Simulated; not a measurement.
# SiC (P6_3mc): V_C (site 1), q = −2

Wanted: the geometry of V_C (site 1) at charge −2 in SiC (P6_3mc), and the states that it brings. We take a cell of 108 host atoms with 1 C taken out.

Method: plane-wave PAW DFT, r2SCAN; relaxation and single points of a defect supercell at fixed charge in a uniform background.

**1. Set-up**

The cell holds 107 atoms: 54 Si and 53 C. Its edges and angles: a = 9.375 Å, b = 9.375 Å, c = 15.334 Å, α = 90.0°, β = 90.0°, γ = 120.0°. It derives from SiC (space group P6_3mc). Nearest the centre at fractional (0.556, 0.444, 0.542): Si88 at 1.91 Å, Si100 at 1.91 Å, Si53 at 1.91 Å, Si51 at 1.92 Å, C47 at 3.12 Å, C94 at 3.12 Å, C11 at 3.12 Å, C106 at 3.12 Å. The cell carries charge −2.

The host's dielectric constants go in as inputs: (7.09, 7.09, 7.35) for the electrons alone, (10.43, 10.43, 10.95) with the ions, computed on the host (DFPT, PBEsol, on the r2SCAN cell), and a cell off the functional's own equilibrium shifts the ionic part.

The relaxed host is scaled by +1.5 % along all axes; the dielectric constants are those of the unstrained host.

The cell's shortest repeat is 9.4 Å.

The total moment is held at 2 μB.

**2. Relaxation, r2SCAN**

Random displacements of about 0.05 Å break the site symmetry at the start, so that the relaxation can reach a distorted minimum if there is one. Forces are taken at one point at (¼, ¼, ¼). The cell holds 2 electrons more than the neutral one, with a uniform background that keeps it neutral on the whole. The moment is locked at 2 μB to get this spin state; other moments, where tried, are runs of their own.

qm2_M2.relax/input.yaml reads:

```yaml
crystal:
  lattice:
    - [3.12484495, 0.0, 0.0]
    - [-1.56242248, 2.70619511, 0.0]
    - [0.0, 0.0, 15.33448237]
  atoms:
    - { symbol: Si, position: [0.33333333, 0.66666667, 0.8329854] }
    - { symbol: Si, position: [0.66666667, 0.33333333, 0.3329854] }
    - { symbol: Si, position: [0.66666667, 0.33333333, 0.66650102] }
    - { symbol: Si, position: [0.33333333, 0.66666667, 0.16650102] }
    - { symbol: Si, position: [0.0, 0.0, 0.49972248] }
    - { symbol: Si, position: [0.0, 0.0, 0.99972248] }
    - { symbol: C, position: [0.0, 0.0, 0.87436694] }
    - { symbol: C, position: [0.0, 0.0, 0.37436694] }
    - { symbol: C, position: [0.33333333, 0.66666667, 0.70799668] }
    - { symbol: C, position: [0.66666667, 0.33333333, 0.20799668] }
    - { symbol: C, position: [0.66666667, 0.33333333, 0.54152848] }
    - { symbol: C, position: [0.33333333, 0.66666667, 0.04152848] }
  supercell: [3, 3, 1]
  defects: [{ vacancy: 58 }]
total_charge: -2
basis:
  ecutwfc: 500
  xc_grid: 2
hamiltonian:
  xc: r2scan
  pseudopotentials: { kind: paw, paw: { folder: soft_1 } }
kpoints:
  mp_grid: { grid: [1, 1, 1], shift: [0.25, 0.25, 0.25] }
magnetization:
  spin_polarized: true
  initial_magnetization: 2
  spin_locking: { lock_magnetization: hard }
scf:
  occupations: { method: fixed }
  max_iter: 80
output:
  forces: true
  charged_corrections:
    epsilon: [7.09, 7.09, 7.35]
    static_epsilon: [10.43, 10.43, 10.95]
relax:
  f_tol: 0.02
  max_steps: 80
  random_displacement: { amplitude: 0.05, seed: 5804 }
checkpoint:
  write: "../qm2_M2.relax.run"
  compress: false
  write_wavefunctions: true
  write_every: 100000
```

The run is started by

```bash
> dft run input.yaml --threads 4 --pin off --max-ram 15073MiB --backend cpu --events-out ev --progress --plain --runs-dir out
```

Numbers of over 12 decimals in the logs are rounded to 6 here.

Log:

```text
[... repeated set-up lines and file paths are left out, and long positions are rounded to six places ...]
Warning: This run holds its total moment fixed (magnetization.spin_locking.lock_magnetization: hard) and mixes its density by anderson or broyden (scf.mixing.algorithm, typed or taken by auto). [...]
Engine: dft, aarch64-unknown-linux-gnu
Pseudopotentials: kind: paw
Pseudopotential: Si, paw, valence charge 4, recommended cutoff 500 eV (meta_gga), soft_1/Si.paw
Pseudopotential: C, paw, valence charge 4, recommended cutoff 500 eV (meta_gga), soft_1/C.paw
Functional definition: r2SCAN
  parameter k0 = 0.174
  parameter k1 = 0.065
  parameter a1 = 4.9479
  exchange = r2scan_x(k0 = k0, k1 = k1, a1 = a1)
  correlation = r2scan_c
Crystal: 107 atoms, lattice volume = 1167.076 Å³
Basis set: ecut = 500 eV, 29623 PW (Γ), exchange–correlation on 144×144×240 points (8 copies of the dense FFT grid, shifted against one another)
Bands: 323, of which v1, the nominal top of the filled ones, is band 215 counted from 1 (214 counted from 0)
Symmetry: 1 space group operations
k-points: 1
Non-local potential: Si, projectors of the file, l = 0: 2, l = 1: 2, l = 2: 1
Non-local potential: C, projectors of the file, l = 0: 2, l = 1: 2, l = 2: 1
PAW form: soft (Blöchl's): semilocal exchange-correlation on the pseudo side does not see the compensation charge
PAW frozen core: Si, regenerated for the run's functional (the file was generated under x = pbe(κ = 0.804, μ = 0.219515), c = pbe(β = 0.066725))
PAW frozen core: C, regenerated for the run's functional (the file was generated under x = pbe(κ = 0.804, μ = 0.219515), c = pbe(β = 0.066725))
PAW one-centre angular grid: Si, 302 points (default); XC on 160 Gauss nodes
PAW one-centre angular grid: C, 302 points (default); XC on 219 of its mesh's 2255 points in the sphere
Initial density: superposition of atomic densities (chi_scale 0.1, normalization cell)
Starting moments: Σ|m| = 2 μB on 107 of 107 sites
Initial wavefunctions: pseudopotential atomic-orbital guess
Functional: x = r2scan, c = r2scan; τ floored in thin density (d = 2e-4 eV/Å³)
SCF iter   1: F=—  HF=-47915.973096 eV  |F-HF|=—  |Δ(HF+E_count)|=         —  Δρ=6.65e-2 (↑6.58e-2 ↓6.65e-2)  dr2=2.60e2  dr2_τ=6.63e0  dr2_m=9.15e-2  M=2.000 μB ∫|m|=2.003 μB  β_m=1.20  ethr=3.10e-3  ⟨swp⟩=5.0  Hψ=2200  notcnv=0  defer=210
preconditioner: auto → Resta (q_TF=auto, 2.310 Å⁻¹)  ε∞=3.9  [insulator: Δε(μ)=0.290 eV  Ē_g=13.249 eV  n_scr=244 (ndim 8)  ℏωp=22.5 eV  f_vac=0.000  ε∞_Penn≈3.9]
spin=Collinear: Resta preconditioning applied to the charge; magnetization (m = ρ↑ − ρ↓) channel mixes plain (no charge-response kernel on spin).
SCF iter   2: F=—  HF=-47865.713265 eV  |F-HF|=—  |Δ(HF+E_count)|=    5.03e1  Δρ=3.83e-2 (↑3.83e-2 ↓3.82e-2)  dr2=8.30e1  dr2_τ=3.47e-1  dr2_m=3.67e-3  M=2.000 μB ∫|m|=2.286 μB  β_m=1.20  ethr=3.10e-3  ⟨swp⟩=3.0  Hψ=1106  notcnv=0  defer=211  κ⁻¹=1.0e0(r=1)
SCF iter   3: F=—  HF=-47851.291316 eV  |F-HF|=—  |Δ(HF+E_count)|=    1.44e1  Δρ=1.51e-2 (↑1.50e-2 ↓1.51e-2)  dr2=7.65e0  dr2_τ=3.19e-2  dr2_m=1.06e-2  M=2.000 μB ∫|m|=3.246 μB  β_m=1.20  ethr=3.10e-3  ⟨swp⟩=3.0  Hψ=994  notcnv=0  defer=212  κ⁻¹=6.3e-2(r=2)
SCF iter   4: F=—  HF=-47851.955784 eV  |F-HF|=—  |Δ(HF+E_count)|=   6.64e-1  Δρ=1.02e-2 (↑1.02e-2 ↓1.02e-2)  dr2=2.85e0  dr2_τ=1.42e-2  dr2_m=7.08e-4  M=2.000 μB ∫|m|=3.496 μB  β_m=1.20  ethr=1.78e-3  ⟨swp⟩=2.5  Hψ=753  notcnv=0  defer=212  κ⁻¹=6.9e-3(r=3)
SCF iter   5: F=—  HF=-47852.392546 eV  |F-HF|=—  |Δ(HF+E_count)|=   4.37e-1  Δρ=3.24e-3 (↑3.00e-3 ↓3.24e-3)  dr2=5.46e-1  dr2_τ=1.61e-3  dr2_m=2.98e-3  M=2.000 μB ∫|m|=3.275 μB  β_m=1.20  ethr=6.64e-4  ⟨swp⟩=2.5  Hψ=696  notcnv=0  defer=212  κ⁻¹=3.0e-4(r=4)
SCF iter   6: F=—  HF=-47852.428548 eV  |F-HF|=—  |Δ(HF+E_count)|=   3.60e-2  Δρ=1.22e-3 (↑1.22e-3 ↓1.15e-3)  dr2=1.76e-1  dr2_τ=6.26e-4  dr2_m=4.45e-3  M=2.000 μB ∫|m|=3.159 μB  β_m=1.20  ethr=1.27e-4  ⟨swp⟩=3.0  Hψ=774  notcnv=0  defer=212  κ⁻¹=1.2e-4(r=5)
SCF iter   7: F=—  HF=-47852.443151 eV  |F-HF|=—  |Δ(HF+E_count)|=   1.46e-2  Δρ=5.47e-4 (↑5.47e-4 ↓5.42e-4)  dr2=1.46e-2  dr2_τ=5.84e-5  dr2_m=2.26e-4  M=2.000 μB ∫|m|=3.225 μB  β_m=1.20  ethr=4.10e-5  ⟨swp⟩=3.5  Hψ=1027  notcnv=0  defer=212  κ⁻¹=3.1e-5(r=6)
SCF iter   8: F=—  HF=-47852.445215 eV  |F-HF|=—  |Δ(HF+E_count)|=   2.06e-3  Δρ=3.22e-4 (↑3.09e-4 ↓3.22e-4)  dr2=2.59e-3  dr2_τ=1.56e-5  dr2_m=3.04e-5  M=2.000 μB ∫|m|=3.296 μB  β_m=1.20  ethr=3.41e-6  ⟨swp⟩=3.0  Hψ=777  notcnv=0  defer=212  κ⁻¹=5.8e-6(r=7)
SCF iter   9: F=—  HF=-47852.445751 eV  |F-HF|=—  |Δ(HF+E_count)|=   5.36e-4  Δρ=1.33e-4 (↑1.32e-4 ↓1.33e-4)  dr2=5.28e-4  dr2_τ=2.90e-6  dr2_m=7.13e-6  M=2.000 μB ∫|m|=3.276 μB  β_m=1.20  ethr=6.02e-7  ⟨swp⟩=2.0  Hψ=820  notcnv=0  defer=212  κ⁻¹=2.9e-6(r=8)
SCF iter  10: F=—  HF=-47852.446063 eV  |F-HF|=—  |Δ(HF+E_count)|=   3.12e-4  Δρ=3.74e-5 (↑3.44e-5 ↓3.74e-5)  dr2=1.18e-4  dr2_τ=2.74e-7  dr2_m=1.78e-6  M=2.000 μB ∫|m|=3.277 μB  β_m=1.20  ethr=1.23e-7  ⟨swp⟩=2.0  Hψ=819  notcnv=0  defer=212  κ⁻¹=8.6e-7(r=8)
SCF iter  11: F=—  HF=-47852.446065 eV  |F-HF|=—  |Δ(HF+E_count)|=   2.20e-6  Δρ=1.59e-5 (↑1.45e-5 ↓1.59e-5)  dr2=9.23e-6  dr2_τ=4.32e-8  dr2_m=1.08e-7  M=2.000 μB ∫|m|=3.275 μB  β_m=1.20  ethr=2.33e-9  ⟨swp⟩=2.5  Hψ=2125  notcnv=0  κ⁻¹=2.0e-6(r=8)
SCF iter  12: F=-47852.446061 eV  HF=-47852.446062 eV  |F-HF|=1.64e-6  |Δ(HF+E_count)|=   2.30e-6  Δρ=9.01e-6 (↑9.01e-6 ↓8.47e-6)  dr2=3.35e-6  dr2_τ=1.49e-8  dr2_m=4.66e-8  M=2.000 μB ∫|m|=3.275 μB  ethr=2.15e-9  ⟨swp⟩=4.0  Hψ=1484  notcnv=0
SCF 1 converged in 12 iterations: F = -47852.446061 eV  dr2 = 3.35e-6
  greatest PAW one-centre occupation: 0.667 electrons in one spin orbital (limit 2), on the C atom at site 105 (counted from 0), in its partial waves of l = 0
relax step   1: F+E_penalty+E_count = -47852.44606077 eV  Δ(F+E_penalty+E_count) = +0.000e0 eV  max|allowed force component| = 1.924e0 eV/Å  Δτ_max = 0.0000 Å  (12 SCF iters, dr2 threshold 1.00e-5 eV, accepted)
[... the SCF cycles and remarks between the steps are left out from here to the last step ...]
relax step   2: F+E_penalty+E_count = -47854.99061975 eV  Δ(F+E_penalty+E_count) = -2.545e0 eV  max|allowed force component| = 1.245e0 eV/Å  Δτ_max = 0.0856 Å  (9 SCF iters, dr2 threshold 1.00e-4 eV, accepted)
relax step   3: F+E_penalty+E_count = -47856.00667469 eV  Δ(F+E_penalty+E_count) = -1.016e0 eV  max|allowed force component| = 3.920e-1 eV/Å  Δτ_max = 0.1133 Å  (8 SCF iters, dr2 threshold 9.69e-5 eV, accepted)
[...]
SCF iter   2: F=—  HF=-47856.120592 eV  |F-HF|=—  |Δ(HF+E_count)|=   3.47e-5  Δρ=5.03e-5 (↑4.97e-5 ↓5.03e-5)  dr2=1.13e-4  dr2_τ=1.30e-7  dr2_m=9.67e-8  M=2.000 μB ∫|m|=2.218 μB  β_m=1.20  ethr=5.03e-8  ⟨swp⟩=2.5  Hψ=939  notcnv=0  defer=211  κ⁻¹=1.0e0(r=1)
SCF iter   3: F=—  HF=-47856.120569 eV  |F-HF|=—  |Δ(HF+E_count)|=   2.35e-5  Δρ=2.28e-5 (↑2.26e-5 ↓2.28e-5)  dr2=2.23e-5  dr2_τ=4.84e-8  dr2_m=2.37e-8  M=2.000 μB ∫|m|=2.218 μB  β_m=1.20  ethr=2.62e-8  ⟨swp⟩=2.0  Hψ=763  notcnv=0  defer=204  κ⁻¹=2.8e-1(r=2)
SCF iter   4: F=—  HF=-47856.120099 eV  |F-HF|=—  |Δ(HF+E_count)|=   4.69e-4  Δρ=8.66e-6 (↑8.66e-6 ↓8.65e-6)  dr2=3.73e-6  dr2_τ=9.58e-9  dr2_m=1.72e-8  M=2.000 μB ∫|m|=2.218 μB  β_m=1.20  ethr=5.18e-9  ⟨swp⟩=2.0  Hψ=728  notcnv=0  defer=204  κ⁻¹=1.3e-2(r=3)
SCF iter   5: F=—  HF=-47856.120100 eV  |F-HF|=—  |Δ(HF+E_count)|=   4.55e-7  Δρ=3.35e-6 (↑3.20e-6 ↓3.35e-6)  dr2=3.61e-7  dr2_τ=1.71e-9  dr2_m=3.73e-9  M=2.000 μB ∫|m|=2.218 μB  β_m=1.20  ethr=8.67e-10  ⟨swp⟩=2.5  Hψ=850  notcnv=0  defer=204  κ⁻¹=7.3e-4(r=4)
SCF iter   6: F=—  HF=-47856.120100 eV  |F-HF|=—  |Δ(HF+E_count)|=   1.11e-7  Δρ=1.68e-6 (↑1.68e-6 ↓1.68e-6)  dr2=9.49e-8  dr2_τ=3.97e-10  dr2_m=9.02e-10  M=2.000 μB ∫|m|=2.218 μB  β_m=1.20  ethr=2.33e-11  ⟨swp⟩=4.5  Hψ=1835  notcnv=0  κ⁻¹=3.6e-4(r=5)
SCF iter   7: F=-47856.120100 eV  HF=-47856.120100 eV  |F-HF|=5.70e-9  |Δ(HF+E_count)|=   3.02e-8  Δρ=5.93e-7 (↑5.80e-7 ↓5.93e-7)  dr2=1.14e-8  dr2_τ=6.14e-11  dr2_m=4.72e-10  M=2.000 μB ∫|m|=2.218 μB  ethr=2.21e-11  ⟨swp⟩=4.0  Hψ=1480  notcnv=0
SCF 7 converged in 7 iterations: F = -47856.120100 eV  dr2 = 1.14e-8
relax step   7: F+E_penalty+E_count = -47856.12010009 eV  Δ(F+E_penalty+E_count) = -2.422e-4 eV  max|allowed force component| = 9.329e-3 eV/Å  Δτ_max = 0.0019 Å  (7 SCF iters, accepted)
NSCF: frozen V_eff on 1 k-points
the band table was solved once a step of the walk had ended and its energy, with any forces and stress, was formed, with the checks that follow a solve (3483 applications of the Hamiltonian). They found nothing against the state; [...]
iter 1 solved again at ethr=2.63e-12 eV; its pass at ethr=3.10e-3 eV (dr2=1.13e-8 eV) is discarded
SCF iter   1: F=—  HF=-47856.120100 eV  |F-HF|=—  |Δ(HF+E_count)|=         —  Δρ=5.93e-7 (↑5.80e-7 ↓5.93e-7)  dr2=1.13e-8  dr2_τ=6.14e-11  dr2_m=4.70e-10  M=2.000 μB ∫|m|=2.218 μB  β_m=1.20  ethr=2.63e-12  ⟨swp⟩=1.0  Hψ=1796  notcnv=0
SCF iter   2: F=-47856.120100 eV  HF=-47856.120100 eV  |F-HF|=3.19e-9  |Δ(HF+E_count)|=   5.62e-9  Δρ=4.14e-7 (↑4.14e-7 ↓4.11e-7)  dr2=5.73e-9  dr2_τ=2.82e-11  dr2_m=5.03e-11  M=2.000 μB ∫|m|=2.218 μB  ethr=2.63e-12  ⟨swp⟩=3.5  Hψ=1102  notcnv=0
SCF 8 converged in 2 iterations: F = -47856.120100 eV  dr2 = 5.73e-9
NSCF: frozen V_eff on 1 k-points
the band table was solved once a step of the walk had ended and its energy, with any forces and stress, was formed, with the checks that follow a solve (2082 applications of the Hamiltonian). They found nothing against the state; [...]
SCF converged after 2 iterations
Stability not checked: this state was not tested for a lower state beside it, because the mixer in use, unlike msr1, does not test its closes by its own steps (another_mixer; see scf.mixing.algorithm and scf.lower_state_search)
Magnetization: 2.0000 μB (216.0000 up, 214.0000 down)
Absolute magnetization: 2.2241 μB (∫|ρ↑−ρ↓|, with the PAW one-centre terms)
Spin contamination: 0.0195 ħ² per cell (⟨S²⟩ above its minimum at these occupations)
Per-site moments (μB) at R_I (Å): [(9.338984153084418e-5, 0.785516), (0.000930178, 0.778141), (0.000335526, 0.784249), [... 104 left out ...]
Free energy (F): -47856.120100 eV
Harris-Foulkes:  -47856.120100 eV  (|F-HF|=3.19e-9)
Internal energy: -47856.120100 eV  (E = F + TS)
E sigma→0 (E₀):  -47856.120100 eV
Fermi energy:    10.664833 (↑ 10.664833, ↓ 10.342957) eV
--- Per-component energies (eV) ---
  E_band       = 1164.150092
  E_kinetic    = 7013.725879
  E_local      = -5272.572885  (includes V_loc(G=0)·N_el)
  E_nonlocal   = 2339.262236
  E_hartree    = 1769.446551
  E_xc         = -5403.291567
  E_vxc        = -6261.197722  (∫ρ·V_xc dr)
  E_paw        = -33362.697855  (= ΣΔE_a)
  E_vpaw       = -486.169770  (= ΣTr[D̂ρ^β])
  E_aug_tail   = 0.000824  (compensation charges beyond the density's cutoff)
  E_vtau       = 292.208480  (kinetic-family band-sum trace: ∫τ·v_τ [+ j·A + Jᵃ·Aᵃ] dr)
  E_ewald      = -14934.552881
  E_core_change = -5.440403  (= ΣΔE_core)
  E_smearing   = -0.000000  (= −TS)
  E_closure    = -0.000000  (closes the sum)
  E_deformation_potential = -34.373285  (in the stress; not in F)
  Σ components = -47856.120100   (vs F -47856.120100, Δ=0.00e0)
--- Forces (eV/Å), atoms counted from 1 ---
  atom   1  Si    -0.00009375     0.00051557    -0.00267826
  atom   2  Si    -0.00073805     0.00076390     0.00016733
  [... 8 atoms left out ...]
  atom  11  C      0.00024614    -0.00226885    -0.00224846
  [... 11 atoms left out ...]
  atom  23  C     -0.00171123    -0.00033008    -0.00008872
  [... 23 atoms left out ...]
  atom  47  C     -0.00088679    -0.00005078    -0.00271152
  [... 3 atoms left out ...]
  atom  51  Si    -0.00697498     0.00020923    -0.00720180
  [... 1 atom left out ...]
  atom  53  Si     0.00066223     0.00934005     0.00695203
  [... 16 atoms left out ...]
  atom  70  C      0.00234782    -0.00021590    -0.00201578
  [... 17 atoms left out ...]
  atom  88  Si     0.00818604     0.00092324    -0.00436870
  [... 5 atoms left out ...]
  atom  94  C     -0.00182691    -0.00009080    -0.00132501
  [... 5 atoms left out ...]
  atom 100  Si    -0.00289663    -0.00283708    -0.00506012
  [... 5 atoms left out ...]
  atom 106  C      0.00052779    -0.00412088     0.00071709
  [... 1 atom left out ...]
  max |Σ_I F_I| component: 8.21e-2 eV/Å
--- Charged-cell corrections in eV (Makov–Payne, q = -2.000 e, ε = [10.430, 10.430, 10.950]) ---
  F (periodic)     = -47856.120100  (uncorrected; the corrections below are reported, never added to it)
  E_corr1          = +0.656247  (monopole, q²α_M/2ε̄L, of the cell on which ε is isotropic)
  F Makov-Payne    = -47855.463853  (F + E_corr1; no measured alignment; for a localised charge, not one spread in a band: unchecked)
  no potential alignment in this run, which stands beside a crystal: run the host's input off dft write-host-input, and read the two finished runs by dft place-levels (neither reads a slab, a wire or a sheet, whose cell leaves a vacuum)
--- Band table (eV) ---
  k-point 0 ↑: bands = ["-6.8102", "-6.4166", "-6.3533", "-6.3231", [... 315 left out ...] "17.0975", "17.1586", "17.1844", "17.1910"]
  k-point 0 ↓: bands = ["-6.8047", "-6.4018", "-6.3480", "-6.3169", [... 315 left out ...] "17.1250", "17.1804", "17.2158", "17.2313"]
--- Relaxed structure (7 steps of the walk, 6 accepted, 0 SCFs on fresh bases) ---
  F+E_penalty+E_count = -47856.12010009 eV   max|allowed force component| = 9.329e-3 eV/Å
  atoms:
    - { symbol: Si, position: [0.112454, 0.223210, 0.831817] }
    - { symbol: Si, position: [0.220443, 0.111138, 0.333358] }
    [... 8 atoms left out ...]
    - { symbol: C, position: [0.219395, 0.108007, 0.540875] }
    [... 11 atoms left out ...]
    - { symbol: C, position: [0.223492, 0.443646, 0.541271] }
    [... 23 atoms left out ...]
    - { symbol: C, position: [0.553500, 0.108865, 0.541148] }
    [... 3 atoms left out ...]
    - { symbol: Si, position: [0.564468, 0.459695, 0.655031] }
    [... 1 atom left out ...]
    - { symbol: Si, position: [0.350492, 0.334123, 0.500407] }
    [... 16 atoms left out ...]
    - { symbol: C, position: [0.554892, 0.780224, 0.542299] }
    [... 17 atoms left out ...]
    - { symbol: Si, position: [0.648307, 0.336163, 0.501133] }
    [... 5 atoms left out ...]
    - { symbol: C, position: [0.885433, 0.444247, 0.541351] }
    [... 5 atoms left out ...]
    - { symbol: Si, position: [0.659325, 0.651026, 0.511151] }
    [... 5 atoms left out ...]
    - { symbol: C, position: [0.891414, 0.781281, 0.542281] }
    [... 1 atom left out ...]
```

It took 7.9 min on 4 threads of Arm Neoverse V2, shared host; peak memory 5.4 GiB; 31 min of CPU time.

Relaxation path:

```
step  energy less that of the first step (eV)  largest force component (eV/Å)
   1                                   0.0000                          1.9235
   2                                  -2.5446                          1.2450
   3                                  -3.5606                          0.3920
   4                                  -3.6657                          0.1776
   5                                  -3.6543                          0.3816
   6                                  -3.6738                          0.0230
   7                                  -3.6740                          0.0093
```

Relaxation step 5 was tried and not accepted.

The atoms that moved most (Å, from the sites as typed, ahead of the random displacement, the mean shift of all atoms taken out):

```
 atom      dx      dy      dz  length
Si100   0.007  -0.131   0.176   0.219
 Si51   0.015   0.120  -0.176   0.213
 Si88  -0.183   0.019   0.022   0.185
 Si53   0.160   0.003   0.011   0.160
 Si37   0.007   0.021  -0.044   0.049
  C45   0.005   0.036  -0.028   0.046
  C92   0.028   0.029   0.022   0.046
 Si97  -0.025  -0.017   0.031   0.043
```

The largest force component ends at 0.0093 eV/Å, within the tolerance of 0.02 eV/Å. The energy fell by 3.67 eV, counted from the randomly displaced start.

The atoms nearest to the centre after the run:

```
 atom  distance (Å)
Si100         1.741
 Si51         1.745
 Si88         1.747
 Si53         1.782
  C45         3.079
  C94         3.093
 C103         3.100
  C23         3.109
  C47         3.136
  C91         3.149
  C70         3.151
  C57         3.151
  C11         3.153
 C106         3.153
  C92         3.166
```

(Part 1 of 2 ends here.)

[Logs are printed without paths, hosts, clocks, repeated set-up lines and the standing remarks that a program may print on its own settings, such as how far it seeks lower states.]

[Hosts, paths, dates, database ids (printed as entryN), source tags and the programs' standing remarks are cut or masked in the printed files.]

[A defect's name tells the site on which it was built; relaxed atoms can leave that site.]

[For some hosts the program warned that the k-mesh of the response run may be too coarse for force constants and the static dielectric constant; such warnings are not shown here.]
